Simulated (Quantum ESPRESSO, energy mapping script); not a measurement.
**CrB2: energy mapping under PBE, QE, GBRV (isotropic strain to volume × 0.94)**

Aim: the exchange couplings of CrB2 from the energies of a few collinear orders, and the ordering temperature that they give.

Main program and level: Quantum ESPRESSO 7.5; PBE; plane waves, collinear spin, no spin–orbit coupling.

### Step 1. Starting point

Symmetry: P6/mmm, No. 191, hexagonal system. The conventional cell has a = 2.909 Å, b = 2.909 Å, c = 3.007 Å, α = 90.00°, β = 90.00°, γ = 120.00°. Nearest to Cr lie 12 B at 2.25 Å. Nearest to B lie 3 B at 1.68 Å and 6 Cr at 2.25 Å. Farther neighbours are not listed.

This cell differs from the given one by: isotropic strain to volume × 0.94. Atoms follow the cell and are not relaxed.

No correction acts on the open shell here, which makes this the cheap baseline. These runs use Quantum ESPRESSO.

### Step 2. Run 1 (parallel; cell A, 6 atoms)

The parallel order is the zero of energy for this cell and mesh.

The potential files are GBRV's for PBE; pw.x takes the functional from them.

File pw.in:

```
&control
  calculation = 'scf'
  prefix = 'pw'
  outdir = './tmp/'
  pseudo_dir = './pseudo/'
  verbosity = 'low'
/
&system
  ibrav = 0
  nat = 6
  ntyp = 2
  ecutwfc = 45
  ecutrho = 360
  nbnd = 34
  occupations = 'smearing'
  smearing = 'fd'
  degauss = 0.00734986
  nspin = 2
  starting_magnetization(1) = 0.1786
/
&electrons
  conv_thr = 1.5e-08
  electron_maxstep = 120
  mixing_beta = 0.3
  mixing_mode = 'plain'
/
ATOMIC_SPECIES
  Cr 51.9961 Cr.upf
  B 10.8100 B.upf
CELL_PARAMETERS angstrom
  2.90937074 0.00000000 0.00000000
  1.45468537 -2.51958897 -3.00732935
  1.45468537 2.51958897 -3.00732935
ATOMIC_POSITIONS crystal
  Cr 0.00000000 0.00000000 0.00000000
  Cr 0.50000000 0.50000000 0.50000000
  B 0.25000000 0.41666667 0.08333333
  B 0.75000000 0.91666667 0.58333333
  B 0.75000000 0.58333333 0.91666667
  B 0.25000000 0.08333333 0.41666667
K_POINTS automatic
  12 12 12 0 0 0
```

The run is started by

```bash
$ OMP_NUM_THREADS=1 mpirun -n 8 pw.x -nk 8 -in pw.in > pw.out
```

Log:

```text
Program PWSCF v.7.5 starts
[...]
unit-cell volume          =     297.5338 (a.u.)^3
     number of atoms/cell      =            6
[...]
number of electrons       =        40.00
     number of Kohn-Sham states=           34
     kinetic-energy cutoff     =      45.0000  Ry
     charge density cutoff     =     360.0000  Ry
     scf convergence threshold =      1.5E-08
[...]
Exchange-correlation=  SLA  PW   PBX  PBC
[...]
atomic species   magnetization
[...]
8 Sym. Ops., with inversion, found
[...]
number of k points=   280  Fermi-Dirac smearing, width (Ry)=  0.0073
[...]
iteration #  1     ecut=    45.00 Ry     beta= 0.30
[...]
total energy              =    -374.56943959 Ry
     estimated scf accuracy    <       7.74373427 Ry
     total magnetization       =     1.29 Bohr mag/cell
     absolute magnetization    =     1.45 Bohr mag/cell
     iteration #  2     ecut=    45.00 Ry     beta= 0.30
[...]
total energy              =    -376.19568933 Ry
     estimated scf accuracy    <       3.02095660 Ry
     total magnetization       =     3.01 Bohr mag/cell
     absolute magnetization    =     3.58 Bohr mag/cell
     iteration #  3     ecut=    45.00 Ry     beta= 0.30
[...]
total energy              =    -376.68605676 Ry
     estimated scf accuracy    <       0.07430272 Ry
     total magnetization       =     2.86 Bohr mag/cell
     absolute magnetization    =     3.08 Bohr mag/cell
     iteration #  4     ecut=    45.00 Ry     beta= 0.30
[...]
total energy              =    -376.70698403 Ry
     estimated scf accuracy    <       0.01560436 Ry
     total magnetization       =     2.83 Bohr mag/cell
     absolute magnetization    =     3.11 Bohr mag/cell
     iteration #  5     ecut=    45.00 Ry     beta= 0.30
[...]
total energy              =    -376.70870803 Ry
     estimated scf accuracy    <       0.00416015 Ry
     total magnetization       =     2.62 Bohr mag/cell
     absolute magnetization    =     2.88 Bohr mag/cell
     iteration #  6     ecut=    45.00 Ry     beta= 0.30
[...]
total energy              =    -376.70909800 Ry
     estimated scf accuracy    <       0.00806338 Ry
     total magnetization       =     2.58 Bohr mag/cell
     absolute magnetization    =     2.83 Bohr mag/cell
     iteration #  7     ecut=    45.00 Ry     beta= 0.30
[...]
total energy              =    -376.70988091 Ry
     estimated scf accuracy    <       0.00191242 Ry
     total magnetization       =     2.49 Bohr mag/cell
     absolute magnetization    =     2.73 Bohr mag/cell
     iteration #  8     ecut=    45.00 Ry     beta= 0.30
[...]
total energy              =    -376.70990381 Ry
     estimated scf accuracy    <       0.00146612 Ry
     total magnetization       =     2.37 Bohr mag/cell
     absolute magnetization    =     2.58 Bohr mag/cell
     iteration #  9     ecut=    45.00 Ry     beta= 0.30
[...]
total energy              =    -376.71088199 Ry
     estimated scf accuracy    <       0.00033245 Ry
     total magnetization       =     2.14 Bohr mag/cell
     absolute magnetization    =     2.28 Bohr mag/cell
     iteration # 10     ecut=    45.00 Ry     beta= 0.30
[...]
total energy              =    -376.71075008 Ry
     estimated scf accuracy    <       0.00020076 Ry
     total magnetization       =     2.07 Bohr mag/cell
     absolute magnetization    =     2.20 Bohr mag/cell
     iteration # 11     ecut=    45.00 Ry     beta= 0.30
[...]
total energy              =    -376.71109907 Ry
     estimated scf accuracy    <       0.00001283 Ry
     total magnetization       =     1.91 Bohr mag/cell
     absolute magnetization    =     2.00 Bohr mag/cell
     iteration # 12     ecut=    45.00 Ry     beta= 0.30
[...]
total energy              =    -376.71118419 Ry
     estimated scf accuracy    <       0.00000087 Ry
     total magnetization       =     1.84 Bohr mag/cell
     absolute magnetization    =     1.91 Bohr mag/cell
     iteration # 13     ecut=    45.00 Ry     beta= 0.30
[...]
total energy              =    -376.71118464 Ry
     estimated scf accuracy    <       0.00000022 Ry
     total magnetization       =     1.83 Bohr mag/cell
     absolute magnetization    =     1.90 Bohr mag/cell
     iteration # 14     ecut=    45.00 Ry     beta= 0.30
[...]
total energy              =    -376.71118601 Ry
     estimated scf accuracy    <       0.00000003 Ry
     total magnetization       =     1.84 Bohr mag/cell
     absolute magnetization    =     1.91 Bohr mag/cell
     iteration # 15     ecut=    45.00 Ry     beta= 0.30
[...]
Magnetic moment per site  (integrated on atomic sphere of radius R)
     atom   1 (R=0.320)  charge= 11.7503  magn=  0.8509
     atom   2 (R=0.320)  charge= 11.7503  magn=  0.8509
     atom   3 (R=0.238)  charge=  1.3120  magn= -0.0044
     atom   4 (R=0.238)  charge=  1.3120  magn= -0.0044
     atom   5 (R=0.238)  charge=  1.3120  magn= -0.0044
     atom   6 (R=0.238)  charge=  1.3120  magn= -0.0044
     End of self-consistent calculation
     Number of k-points >= 100: set verbosity='high' to print the bands.
     the Fermi energy is    17.7200 ev
!    total energy              =    -376.71118605 Ry
     estimated scf accuracy    <          5.2E-09 Ry
     smearing contrib. (-TS)   =      -0.00972405 Ry
     internal energy E=F+TS    =    -376.70146199 Ry
     The total energy is F=E-TS. E is the sum of the following terms:
     one-electron contribution =    -130.05653995 Ry
     hartree contribution      =      89.21826158 Ry
     xc contribution           =     -57.44767137 Ry
     ewald contribution        =    -278.41551225 Ry
     total magnetization       =     1.84 Bohr mag/cell
     absolute magnetization    =     1.91 Bohr mag/cell
     convergence has been achieved in  15 iterations
=------------------------------------------------------------------------------=
   JOB DONE.
=------------------------------------------------------------------------------=
```

Run time: 2.6 min. Hardware: 8 MPI ranks of Arm Neoverse N1, shared host; peak memory 1.1 GiB.

Spin moment in the sphere by atom:

| atom | spin moment in the sphere (μB) |
| --- | --- |
| Cr1 | 0.851 |
| Cr2 | 0.851 |
| B3 | -0.004 |
| B4 | -0.004 |
| B5 | -0.004 |
| B6 | -0.004 |

The run ends ferromagnetic.

### Step 3. Compensated +− start in cell A (6 atoms)

This order reverses 4 of the 6 neighbours at 2.91 Å, 2 of the 2 neighbours at 3.01 Å and 4 of the 12 neighbours at 4.18 Å, counted for an average magnetic atom.

pw.in: that of step 2 with these lines changed.

```diff
@@ -10,6 +10,6 @@
   nat = 6
-  ntyp = 2
+  ntyp = 3
   ecutwfc = 45
   ecutrho = 360
-  nbnd = 34
+  nbnd = 31
   occupations = 'smearing'
@@ -19,2 +19,3 @@
   starting_magnetization(1) = 0.1786
+  starting_magnetization(2) = -0.1786
 /
@@ -27,3 +28,4 @@
 ATOMIC_SPECIES
-  Cr 51.9961 Cr.upf
+  Cr1 51.9961 Cr.upf
+  Cr2 51.9961 Cr.upf
   B 10.8100 B.upf
@@ -34,4 +36,4 @@
 ATOMIC_POSITIONS crystal
-  Cr 0.00000000 0.00000000 0.00000000
-  Cr 0.50000000 0.50000000 0.50000000
+  Cr1 0.00000000 0.00000000 0.00000000
+  Cr2 0.50000000 0.50000000 0.50000000
   B 0.25000000 0.41666667 0.08333333
```

Log:

```text
[banner, memory and clock lines left out]
Program PWSCF v.7.5 starts
[...]
unit-cell volume          =     297.5338 (a.u.)^3
     number of atoms/cell      =            6
[...]
number of electrons       =        40.00
     number of Kohn-Sham states=           31
     kinetic-energy cutoff     =      45.0000  Ry
     charge density cutoff     =     360.0000  Ry
     scf convergence threshold =      1.5E-08
[...]
Exchange-correlation=  SLA  PW   PBX  PBC
[...]
atomic species   magnetization
[...]
8 Sym. Ops., with inversion, found
[...]
number of k points=   280  Fermi-Dirac smearing, width (Ry)=  0.0073
[...]
iteration #  1     ecut=    45.00 Ry     beta= 0.30
[...]
total energy              =    -374.58499906 Ry
     estimated scf accuracy    <       7.70721348 Ry
     total magnetization       =    -0.00 Bohr mag/cell
     absolute magnetization    =     1.55 Bohr mag/cell
     iteration #  2     ecut=    45.00 Ry     beta= 0.30
[...]
total energy              =    -376.21464750 Ry
     estimated scf accuracy    <       2.86241429 Ry
     total magnetization       =    -0.00 Bohr mag/cell
     absolute magnetization    =     3.36 Bohr mag/cell
     iteration #  3     ecut=    45.00 Ry     beta= 0.30
[...]
total energy              =    -376.68503808 Ry
     estimated scf accuracy    <       0.06499287 Ry
     total magnetization       =    -0.00 Bohr mag/cell
     absolute magnetization    =     3.14 Bohr mag/cell
[...]
total energy              =    -376.70889440 Ry
[...]
iteration # 15     ecut=    45.00 Ry     beta= 0.30
[...]
total energy              =    -376.70889734 Ry
     estimated scf accuracy    <       0.00000003 Ry
     total magnetization       =     0.00 Bohr mag/cell
     absolute magnetization    =     2.23 Bohr mag/cell
     iteration # 16     ecut=    45.00 Ry     beta= 0.30
[...]
Magnetic moment per site  (integrated on atomic sphere of radius R)
     atom   1 (R=0.320)  charge= 11.7483  magn=  0.9500
     atom   2 (R=0.320)  charge= 11.7482  magn= -0.9498
     atom   3 (R=0.238)  charge=  1.3134  magn= -0.0000
     atom   4 (R=0.238)  charge=  1.3134  magn= -0.0000
     atom   5 (R=0.238)  charge=  1.3134  magn= -0.0000
     atom   6 (R=0.238)  charge=  1.3134  magn= -0.0000
     End of self-consistent calculation
     Number of k-points >= 100: set verbosity='high' to print the bands.
     the Fermi energy is    17.8277 ev
!    total energy              =    -376.70889736 Ry
     estimated scf accuracy    <       0.00000001 Ry
     smearing contrib. (-TS)   =      -0.01000238 Ry
     internal energy E=F+TS    =    -376.69889498 Ry
     The total energy is F=E-TS. E is the sum of the following terms:
     one-electron contribution =    -130.02334022 Ry
     hartree contribution      =      89.19613945 Ry
     xc contribution           =     -57.45618197 Ry
     ewald contribution        =    -278.41551225 Ry
     total magnetization       =     0.00 Bohr mag/cell
     absolute magnetization    =     2.23 Bohr mag/cell
     convergence has been achieved in  16 iterations
```

The job ended after 2.6 min (8 MPI ranks; peak memory 1.1 GiB).

Spin moment in the sphere by atom:

| atom | spin moment in the sphere (μB) |
| --- | --- |
| Cr1 | 0.950 |
| Cr2 | -0.950 |
| B3 | 0.000 |
| B4 | 0.000 |
| B5 | 0.000 |
| B6 | 0.000 |

The run ends antiferromagnetic, 16.52 meV a magnetic atom above the parallel order of its cell (energies taken at zero occupation width, not the printed F).

### Step 4. Parallel start in cell B (6 atoms)

The parallel order again, as the reference for this cell.

This run holds the same structure in another cell (b 4.184 → 2.909 Å, c 4.184 → 6.015 Å, α 74.0 → 90.0°, β 69.7 → 90.0°, γ 69.7 → 120.0°).

File pw.in:

```
&control
  calculation = 'scf'
  prefix = 'pw'
  outdir = './tmp/'
  pseudo_dir = './pseudo/'
  verbosity = 'low'
/
&system
  ibrav = 0
  nat = 6
  ntyp = 2
  ecutwfc = 45
  ecutrho = 360
  nbnd = 34
  occupations = 'smearing'
  smearing = 'fd'
  degauss = 0.00734986
  nspin = 2
  starting_magnetization(1) = 0.1786
/
&electrons
  conv_thr = 1.5e-08
  electron_maxstep = 120
  mixing_beta = 0.3
  mixing_mode = 'plain'
/
ATOMIC_SPECIES
  Cr 51.9961 Cr.upf
  B 10.8100 B.upf
CELL_PARAMETERS angstrom
  2.90937074 0.00000000 0.00000000
  -1.45468537 2.51958897 0.00000000
  0.00000000 0.00000000 6.01465871
ATOMIC_POSITIONS crystal
  Cr 0.00000000 0.00000000 0.00000000
  Cr 0.00000000 0.00000000 0.50000000
  B 0.33333333 0.66666667 0.25000000
  B 0.33333333 0.66666667 0.75000000
  B 0.66666667 0.33333333 0.25000000
  B 0.66666667 0.33333333 0.75000000
K_POINTS automatic
  13 13 6 0 0 0
```

Log:

```text
[banner, memory and clock lines left out]
Program PWSCF v.7.5 starts
[...]
unit-cell volume          =     297.5338 (a.u.)^3
     number of atoms/cell      =            6
[...]
number of electrons       =        40.00
     number of Kohn-Sham states=           34
     kinetic-energy cutoff     =      45.0000  Ry
     charge density cutoff     =     360.0000  Ry
[...]
internal energy E=F+TS    =    -376.70154291 Ry
     The total energy is F=E-TS. E is the sum of the following terms:
     one-electron contribution =    -130.05818991 Ry
     hartree contribution      =      89.22207937 Ry
     xc contribution           =     -57.44992027 Ry
     ewald contribution        =    -278.41551210 Ry
     total magnetization       =     1.87 Bohr mag/cell
     absolute magnetization    =     1.95 Bohr mag/cell
     convergence has been achieved in  17 iterations
[key lines of the parts left out:]
!    total energy              =    -376.71120806 Ry
the Fermi energy is    17.7195 ev
```

It took 54 s on 8 MPI ranks; peak memory 0.8 GiB; 7 min of CPU time.

The run ends ferromagnetic. For each magnetic atom its energy differs from the parallel run of the first cell by -0.35 meV, an error that one common reference would have brought in.

### Step 5. Run 4 (compensated +−; cell B, 6 atoms)

This order reverses 0 of the 6 neighbours at 2.91 Å, 2 of the 2 neighbours at 3.01 Å and 12 of the 12 neighbours at 4.18 Å, counted for an average magnetic atom.

pw.in: that of step 4 with these lines changed.

```diff
@@ -10,6 +10,6 @@
   nat = 6
-  ntyp = 2
+  ntyp = 3
   ecutwfc = 45
   ecutrho = 360
-  nbnd = 34
+  nbnd = 31
   occupations = 'smearing'
@@ -19,2 +19,3 @@
   starting_magnetization(1) = 0.1786
+  starting_magnetization(2) = -0.1786
 /
@@ -27,3 +28,4 @@
 ATOMIC_SPECIES
-  Cr 51.9961 Cr.upf
+  Cr1 51.9961 Cr.upf
+  Cr2 51.9961 Cr.upf
   B 10.8100 B.upf
@@ -34,4 +36,4 @@
 ATOMIC_POSITIONS crystal
-  Cr 0.00000000 0.00000000 0.00000000
-  Cr 0.00000000 0.00000000 0.50000000
+  Cr1 0.00000000 0.00000000 0.00000000
+  Cr2 0.00000000 0.00000000 0.50000000
   B 0.33333333 0.66666667 0.25000000
```

Log:

```text
[banner, memory and clock lines left out]
Program PWSCF v.7.5 starts
[...]
unit-cell volume          =     297.5338 (a.u.)^3
     number of atoms/cell      =            6
[...]
number of electrons       =        40.00
     number of Kohn-Sham states=           31
     kinetic-energy cutoff     =      45.0000  Ry
     charge density cutoff     =     360.0000  Ry
[...]
internal energy E=F+TS    =    -376.69569096 Ry
     The total energy is F=E-TS. E is the sum of the following terms:
     one-electron contribution =    -130.01433712 Ry
     hartree contribution      =      89.18345417 Ry
     xc contribution           =     -57.44929592 Ry
     ewald contribution        =    -278.41551210 Ry
     total magnetization       =     0.00 Bohr mag/cell
     absolute magnetization    =     2.21 Bohr mag/cell
     convergence has been achieved in  17 iterations
[key lines of the parts left out:]
!    total energy              =    -376.70777356 Ry
the Fermi energy is    17.7495 ev
```

Elapsed: 53 s, on 8 MPI ranks; peak memory 0.81 GiB.

The run ends antiferromagnetic, 31.59 meV a magnetic atom above the parallel order of its cell (energies taken at zero occupation width, not the printed F).

### Step 6. Order 5: parallel, cell C of 6 atoms

The parallel order again, as the reference for this cell.

This run holds the same structure in another cell (b 2.909 → 3.007 Å, c 6.015 → 5.039 Å, γ 120.0 → 90.0°).

File pw.in:

```
&control
  calculation = 'scf'
  prefix = 'pw'
  outdir = './tmp/'
  pseudo_dir = './pseudo/'
  verbosity = 'low'
/
&system
  ibrav = 0
  nat = 6
  ntyp = 2
  ecutwfc = 45
  ecutrho = 360
  nbnd = 34
  occupations = 'smearing'
  smearing = 'fd'
  degauss = 0.00734986
  nspin = 2
  starting_magnetization(1) = 0.1786
/
&electrons
  conv_thr = 1.5e-08
  electron_maxstep = 120
  mixing_beta = 0.3
  mixing_mode = 'plain'
/
ATOMIC_SPECIES
  Cr 51.9961 Cr.upf
  B 10.8100 B.upf
CELL_PARAMETERS angstrom
  -2.90937074 0.00000000 0.00000000
  0.00000000 0.00000000 -3.00732935
  0.00000000 -5.03917794 0.00000000
ATOMIC_POSITIONS crystal
  Cr 0.50000000 0.00000000 0.50000000
  Cr 0.00000000 0.00000000 0.00000000
  B 0.50000000 0.50000000 0.16666667
  B 0.00000000 0.50000000 0.66666667
  B 0.00000000 0.50000000 0.33333333
  B 0.50000000 0.50000000 0.83333333
K_POINTS automatic
  11 11 7 0 0 0
```

Log:

```text
[banner, memory and clock lines left out]
Program PWSCF v.7.5 starts
[...]
unit-cell volume          =     297.5338 (a.u.)^3
     number of atoms/cell      =            6
[...]
number of electrons       =        40.00
     number of Kohn-Sham states=           34
     kinetic-energy cutoff     =      45.0000  Ry
     charge density cutoff     =     360.0000  Ry
[...]
internal energy E=F+TS    =    -376.70159203 Ry
     The total energy is F=E-TS. E is the sum of the following terms:
     one-electron contribution =    -130.05643621 Ry
     hartree contribution      =      89.21844666 Ry
     xc contribution           =     -57.44809023 Ry
     ewald contribution        =    -278.41551225 Ry
     total magnetization       =     1.85 Bohr mag/cell
     absolute magnetization    =     1.92 Bohr mag/cell
     convergence has been achieved in  15 iterations
[key lines of the parts left out:]
!    total energy              =    -376.71122123 Ry
the Fermi energy is    17.7205 ev
```

Elapsed: 77 s, on 8 MPI ranks; peak memory 0.85 GiB; 10 min of CPU time.

The run ends ferromagnetic. For each magnetic atom its energy differs from the parallel run of the first cell by -0.56 meV, an error that one common reference would have brought in.

### Step 7. Run 6 (compensated +−; cell C, 6 atoms)

This order reverses 4 of the 6 neighbours at 2.91 Å, 0 of the 2 neighbours at 3.01 Å and 8 of the 12 neighbours at 4.18 Å, counted for an average magnetic atom.

pw.in: that of step 6 with these lines changed.

```diff
@@ -10,6 +10,6 @@
   nat = 6
-  ntyp = 2
+  ntyp = 3
   ecutwfc = 45
   ecutrho = 360
-  nbnd = 34
+  nbnd = 31
   occupations = 'smearing'
@@ -19,2 +19,3 @@
   starting_magnetization(1) = 0.1786
+  starting_magnetization(2) = -0.1786
 /
@@ -27,3 +28,4 @@
 ATOMIC_SPECIES
-  Cr 51.9961 Cr.upf
+  Cr1 51.9961 Cr.upf
+  Cr2 51.9961 Cr.upf
   B 10.8100 B.upf
@@ -34,4 +36,4 @@
 ATOMIC_POSITIONS crystal
-  Cr 0.50000000 0.00000000 0.50000000
-  Cr 0.00000000 0.00000000 0.00000000
+  Cr1 0.50000000 0.00000000 0.50000000
+  Cr2 0.00000000 0.00000000 0.00000000
   B 0.50000000 0.50000000 0.16666667
```

Log:

```text
[banner, memory and clock lines left out]
Program PWSCF v.7.5 starts
[...]
unit-cell volume          =     297.5338 (a.u.)^3
     number of atoms/cell      =            6
[...]
number of electrons       =        40.00
     number of Kohn-Sham states=           31
     kinetic-energy cutoff     =      45.0000  Ry
     charge density cutoff     =     360.0000  Ry
[...]
internal energy E=F+TS    =    -376.70829404 Ry
     The total energy is F=E-TS. E is the sum of the following terms:
     one-electron contribution =    -130.06237825 Ry
     hartree contribution      =      89.24540789 Ry
     xc contribution           =     -57.47581143 Ry
     ewald contribution        =    -278.41551225 Ry
     total magnetization       =     0.00 Bohr mag/cell
     absolute magnetization    =     2.44 Bohr mag/cell
     convergence has been achieved in  15 iterations
[key lines of the parts left out:]
!    total energy              =    -376.71571163 Ry
the Fermi energy is    17.7490 ev
```

Elapsed: 74 s, on 8 MPI ranks; peak memory 0.86 GiB.

The run ends antiferromagnetic, 38.07 meV a magnetic atom below the parallel order of its cell (energies taken at zero occupation width, not the printed F).

[end of part 1 of 2]

[Logs and program files are shortened in this print: banners, set-up blocks, solver, clock and traceback lines can be left out without a mark of their own.]

[Logs are printed without paths, hosts, clocks, repeated set-up lines and the standing remarks that a program may print on its own settings, such as how far it seeks lower states.]

[Hosts, paths, dates, database ids (printed as entryN), source tags and the programs' standing remarks are cut or masked in the printed files.]

[Where a cell is said to come from a database of computed structures, the database is the Materials Project.]
